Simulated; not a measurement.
# YF3 (Pnma): V_F (site 2), q = 0, part 2 of 2

How does the lattice of YF3 (Pnma) respond to V_F (site 2) at charge 0, and which states lie at the filling edge? The model is a cell of 64 host atoms with 1 F taken out.

Plane-wave PAW DFT, PBEsol; relaxation and single points of a defect supercell.

So far: Set-up; Relaxation, PBEsol.

**3. Levels and charges at this geometry**

Level of this step: plane-wave PAW DFT, PBEsol; single point of a neutral defect supercell on the structure relaxed with PBEsol.

The relaxed structure is kept and the sampling changed to a 2×2×2 shifted mesh. This run also reports how far each state near the gap is spread, and the spin density at the nuclei.

The sampling is now a 2×2×2 shifted mesh.

Contents of q0_M1.point/input.yaml:

```yaml
crystal:
  checkpoint: "../q0_M1.relax.run"
  host: checkpoint
basis:
  ecutwfc: 420
  xc_grid: 2
hamiltonian:
  xc: pbesol
kpoints:
  mp_grid: { grid: [2, 2, 2], shift: [0.5, 0.5, 0.5] }
magnetization:
  spin_polarized: true
  initial_magnetization: 1
  spin_locking: { lock_magnetization: hard }
scf:
  occupations: { method: fermi_dirac, width: 0.01 }
  max_iter: 80
output:
  forces: true
  eigenvalues: true
  charged_corrections:
    epsilon: [2.82, 2.74, 2.68]
    static_epsilon: [10.04, 9.91, 15.72]
    defect_position: [0.614242, 0.448697, 0.690678]
  eigenstates: { localisation: true }
  populations: true
  efg: {}
checkpoint:
  read: "../q0_M1.relax.run"
  write: "../q0_M1.point.run"
  compress: false
  write_wavefunctions: false
  write_every: 100000
```

Command:

```bash
> dft run input.yaml --threads 4 --pin off --max-ram 6594MiB --backend cpu --events-out ev --progress --plain --runs-dir out
```

Numbers of over 12 decimals in the logs are rounded to 6 here.

Log:

```text
[...]
crystal.checkpoint: the structure is that of <dir>, a `relax` run, at its step 5: its result, under pbesol at a charge of 0 e; 63 atoms read, 0 with a starting moment; crystal.structure_sha256 for this input is
Y: output.efg is read without spin–orbit coupling, which moves field gradients at and beside such atoms by some per cent and up to a factor of two; PAW files take it under magnetization.noncollinear and magnetization.spin_orbit
[...]
Crystal: 63 atoms, lattice volume = 756.720 Å³
Basis set: ecut = 420 eV, 14795 PW (Γ), exchange–correlation on 128×128×120 points (8 copies of the dense FFT grid, shifted against one another)
Bands: 316, of which v1, the nominal top of the filled ones, is band 253 counted from 1 (252 counted from 0)
Symmetry: 1 space group operations
[...]
k-points: 4 of 8 (time reversal used)
[...]
Stability of the state it starts from, as read at its close in the collinear treatment: not read negative (Ritz values of 1 − χ₀K, real part plus size of imaginary part, from 1.1 to 1.6, by its mixing steps under no symmetry); [...]
Starting moments: Σ|m| = 1 μB on 63 of 63 sites; this step starts from the density that it was given
[...]
iter 1 solved again at ethr=1.49e-7 eV; its pass at ethr=3.10e-3 eV (dr2=7.51e-4 eV) is discarded
[...]
SCF iter   7: F=-98470.137046 eV  HF=-98470.137046 eV  |F-HF|=8.59e-10  |Δ(HF+E_count)|=  8.15e-10  Δρ=2.64e-7 (↑2.62e-7 ↓2.64e-7)  dr2=2.23e-9  dr2_m=6.36e-11  M=1.000 μB ∫|m|=1.018 μB  ethr=5.13e-12  ⟨swp⟩=2.5  Hψ=4818  notcnv=0
SCF 1 converged in 7 iterations: F = -98470.137046 eV  dr2 = 2.23e-9
[...]
SCF converged after 7 iterations
[...]
Magnetization: 1.0000 μB (253.0000 up, 252.0000 down)
Absolute magnetization: 1.0198 μB (∫|ρ↑−ρ↓|, with the PAW one-centre terms)
[...]
Per-site moments (μB) at R_I (Å): [(0.000211599, 0.941459), (0.000496296, 0.939228), (0.000101726, 0.941087), [... 60 left out ...]
Free energy (F): -98470.137046 eV
[...]
Internal energy: -98470.137046 eV  (E = F + TS)
E sigma→0 (E₀):  -98470.137046 eV
Fermi energy:    11.607352 (↑ 12.138934, ↓ 8.842785) eV
[...]
--- Forces (eV/Å), atoms counted from 1 ---
  atom   1  Y      0.00592601     0.00686275     0.00229518
  atom   2  Y     -0.00064983    -0.00386609     0.01024275
  [... 19 atoms left out ...]
  atom  22  F      0.01570280     0.00977368    -0.01872267
  [... 5 atoms left out ...]
  atom  28  F     -0.00046145    -0.01715431    -0.00588809
  [... 7 atoms left out ...]
  atom  36  Y      0.00381842    -0.01161675    -0.00469198
  atom  37  Y      0.00512126     0.02147663    -0.00734773
  [... 2 atoms left out ...]
  atom  40  Y     -0.03660751    -0.00144098    -0.00187944
  [... 1 atom left out ...]
  atom  42  F      0.00063597     0.00186900     0.00812425
  [... 4 atoms left out ...]
  atom  47  F     -0.00504313    -0.01131121     0.00817391
  [... 2 atoms left out ...]
  atom  50  F      0.00471038    -0.00112920     0.00869656
  atom  51  F     -0.01210020    -0.00500945    -0.01349385
  [... 7 atoms left out ...]
  atom  59  F      0.00617219     0.00781081     0.00257143
  [... 4 atoms left out ...]
  max |Σ_I F_I| component: 1.26e-5 eV/Å
--- PAW observables at the nuclei: V_zz in 10²¹ V/m², potentials from the cell's mean, atoms counted from 1 ---
  [... 42 lines on atoms farther from the defect left out ...]
  atom  22  F  V_zz =    -5.601005   η = 0.5637   by run symmetry: allowed
            electrostatic potential = -739.928905 V   contact ρ = 3109.077739 e/Å³   contact ρ_s (e/Å³): all electrons +0.136870, valence +0.159223
  [... 10 lines on atoms farther from the defect left out ...]
  atom  28  F  V_zz =    -4.714207   η = 0.6112   by run symmetry: allowed
[...]
atom  36  Y  V_zz =    +6.122371   η = 0.6097   by run symmetry: allowed
[...]
atom  37  Y  V_zz =    -7.556748   η = 0.9263   by run symmetry: allowed
[...]
atom  40  Y  V_zz =    +6.231745   η = 0.7225   by run symmetry: allowed
[...]
atom  42  F  V_zz =    -5.281353   η = 0.6058   by run symmetry: allowed
[...]
atom  47  F  V_zz =    -5.528713   η = 0.4275   by run symmetry: allowed
[...]
atom  50  F  V_zz =    -5.691435   η = 0.2971   by run symmetry: allowed
[...]
atom  51  F  V_zz =    -5.330650   η = 0.4539   by run symmetry: allowed
[...]
atom  59  F  V_zz =    -5.094227   η = 0.3794   by run symmetry: allowed
[...]
--- Band table (eV; the first three rows and the last of 8) ---
[...]
[... further k-points left out ...]
--- Löwdin populations: 63 sites ---
  site symbol       q [e]    m [muB]
     0      Y      9.6299     0.0030
     1      Y      9.6283     0.0031
  [... 19 atoms left out ...]
    21      F      7.4427     0.0055
  [... 5 atoms left out ...]
    27      F      7.4215     0.0059
  [... 7 atoms left out ...]
    35      Y      9.7613     0.2855
    36      Y      9.7484     0.2617
  [... 2 atoms left out ...]
    39      Y      9.7487     0.2665
  [... 1 atom left out ...]
    41      F      7.4142     0.0039
  [... 4 atoms left out ...]
    46      F      7.4133     0.0032
  [... 2 atoms left out ...]
    49      F      7.4437     0.0033
    50      F      7.4433     0.0033
  [... 7 atoms left out ...]
    58      F      7.4197     0.0056
  [... 4 atoms left out ...]
  spilling = 0.002811 (of n_electrons = 505.000000)
```

Wall time 84 s (4 threads of Intel Xeon Platinum 8375C at 2.90GHz (Ice Lake), shared host); peak memory 4.7 GiB.

The column dr2 measures how far the density is from self-consistency, as an energy; F and HF (Harris–Foulkes) agree once it is small.

Under PBEsol at a 2×2×2 shifted mesh the largest force component on this structure is 0.04 eV/Å.

States next to the filling edge at the first k-point, on the run's own zero (eigenstates.tsv). The participation number counts the atoms that a state is spread over, of 63; bands count from 0.

```csv
spin,band,energy (eV),occupation,participation,largest share on,share
down,246,5.323,1.00,30.6,F14,0.07
down,247,5.334,1.00,25.1,F27,0.09
down,248,5.350,1.00,19.2,F54,0.12
down,249,5.369,1.00,27.1,F18,0.10
down,250,5.380,1.00,28.0,F21,0.06
down,251,5.394,1.00,25.0,F49,0.12
down,252,12.252,0.00,8.8,Y36,0.19
down,253,13.452,0.00,28.5,Y3,0.08
down,254,13.484,0.00,26.4,Y37,0.09
down,255,13.510,0.00,26.6,Y7,0.09
down,256,13.525,0.00,23.9,Y35,0.12
up,247,5.332,1.00,24.2,F27,0.10
up,248,5.346,1.00,19.4,F54,0.12
up,249,5.365,1.00,25.5,F18,0.10
up,250,5.378,1.00,28.0,F21,0.06
up,251,5.392,1.00,25.7,F49,0.12
up,252,10.960,1.00,8.6,Y36,0.19
up,253,13.313,0.00,12.9,Y37,0.22
up,254,13.439,0.00,23.5,Y38,0.12
up,255,13.460,0.00,26.4,Y36,0.08
up,256,13.495,0.00,26.8,Y1,0.09
up,257,13.542,0.00,29.4,Y2,0.07
```

Under PBEsol at the first k-point of a 2×2×2 shifted mesh, the highest filled state is spin up, spread over 9 of 63 atoms, and the lowest empty one, 1.29 eV above it, is spin down, spread over 9 of 63 atoms.

Valence electrons by atom (Löwdin), nearest atoms first, with the excess over far atoms of the same element, which can also hold differences between inequivalent host sites (the log counts sites from 0):

```csv
atom,distance from the centre (Å),electrons,excess
Y36,2.28,9.761,0.134
Y40,2.28,9.749,0.122
Y37,2.30,9.748,0.121
F47,2.43,7.413,-0.017
F22,2.52,7.443,0.013
F59,2.53,7.420,-0.010
F42,2.53,7.414,-0.016
F28,2.53,7.422,-0.008
```

The largest moments in the atoms' spheres: Y36 0.07, Y40 0.06, Y37 0.05, F22 0.01, F28 0.01, F59 0.01 μB.

Isotropic hyperfine couplings from the contact spin densities (Fermi contact term with core polarisation, no dipolar part), the largest:

```csv
atom,isotope,distance from the centre (Å),contact spin density (e/Å³),A (MHz)
F22,19F,2.52,0.137,85.3
F28,19F,2.53,0.129,80.5
F59,19F,2.53,0.120,74.9
F47,19F,2.43,0.0971,60.5
F50,19F,2.74,0.0872,54.3
F42,19F,2.53,0.0811,50.5
Y36,89Y,2.28,1.49,-48.5
Y40,89Y,2.28,1.43,-46.6
Y37,89Y,2.30,1.40,-45.6
F18,19F,4.33,0.0607,37.8
```

**4. What came out**

```yaml
charge: 0
total_moment: 1.00 μB, locked in the input
energy_gained_in_the_first_finished_relaxation_of_this_state_as_set_up: 1.14 eV, from the randomly displaced start
largest_displacement_from_the_ideal_sites: 0.07 Å
atoms_nearest_to_the_centre: Y 2.28, Y 2.28, Y 2.30, F 2.43, F 2.52, F 2.53, F 2.53, F 2.53 Å
highest_filled_state_at_the_first_k_point: spin up, spread over 9 of 63 atoms
lowest_empty_state_at_the_first_k_point: 1.29 eV above it, spin down, spread over 9 of 63 atoms
largest_contact_hyperfine_coupling: 85 MHz (19F, F22)
```

In words: At charge 0 the cell relaxes by 1.14 eV from its start (a figure that depends in part on that start) in its first finished relaxation; after the last one (PBEsol) atoms stand up to 0.07 Å from the ideal sites; at the first k-point the highest filled state is spread over 9 of 63 atoms and the lowest empty one lies 1.29 eV above it. place-levels (PBEsol) holds charge 0 at 1 μB, and puts (+1/0) at 5.76 eV and (0/−1) at 6.56 eV above the valence top, with a gap of 7.89 eV. The energy fell by 1.136 eV from the randomly displaced start; against the sites as typed, F47 ends farthest off, by 0.07 Å, once the mean shift is taken out. Keep in mind: the images are only 8.7 Å apart; PBEsol makes the gap too small and tends to spread out bound carriers.

[Logs are printed without paths, hosts, clocks, repeated set-up lines and the standing remarks that a program may print on its own settings, such as how far it seeks lower states.]

[Hosts, paths, dates, database ids (printed as entryN), source tags and the programs' standing remarks are cut or masked in the printed files.]

[A defect's name tells the site on which it was built; relaxed atoms can leave that site.]

[For some hosts the program warned that the k-mesh of the response run may be too coarse for force constants and the static dielectric constant; such warnings are not shown here.]
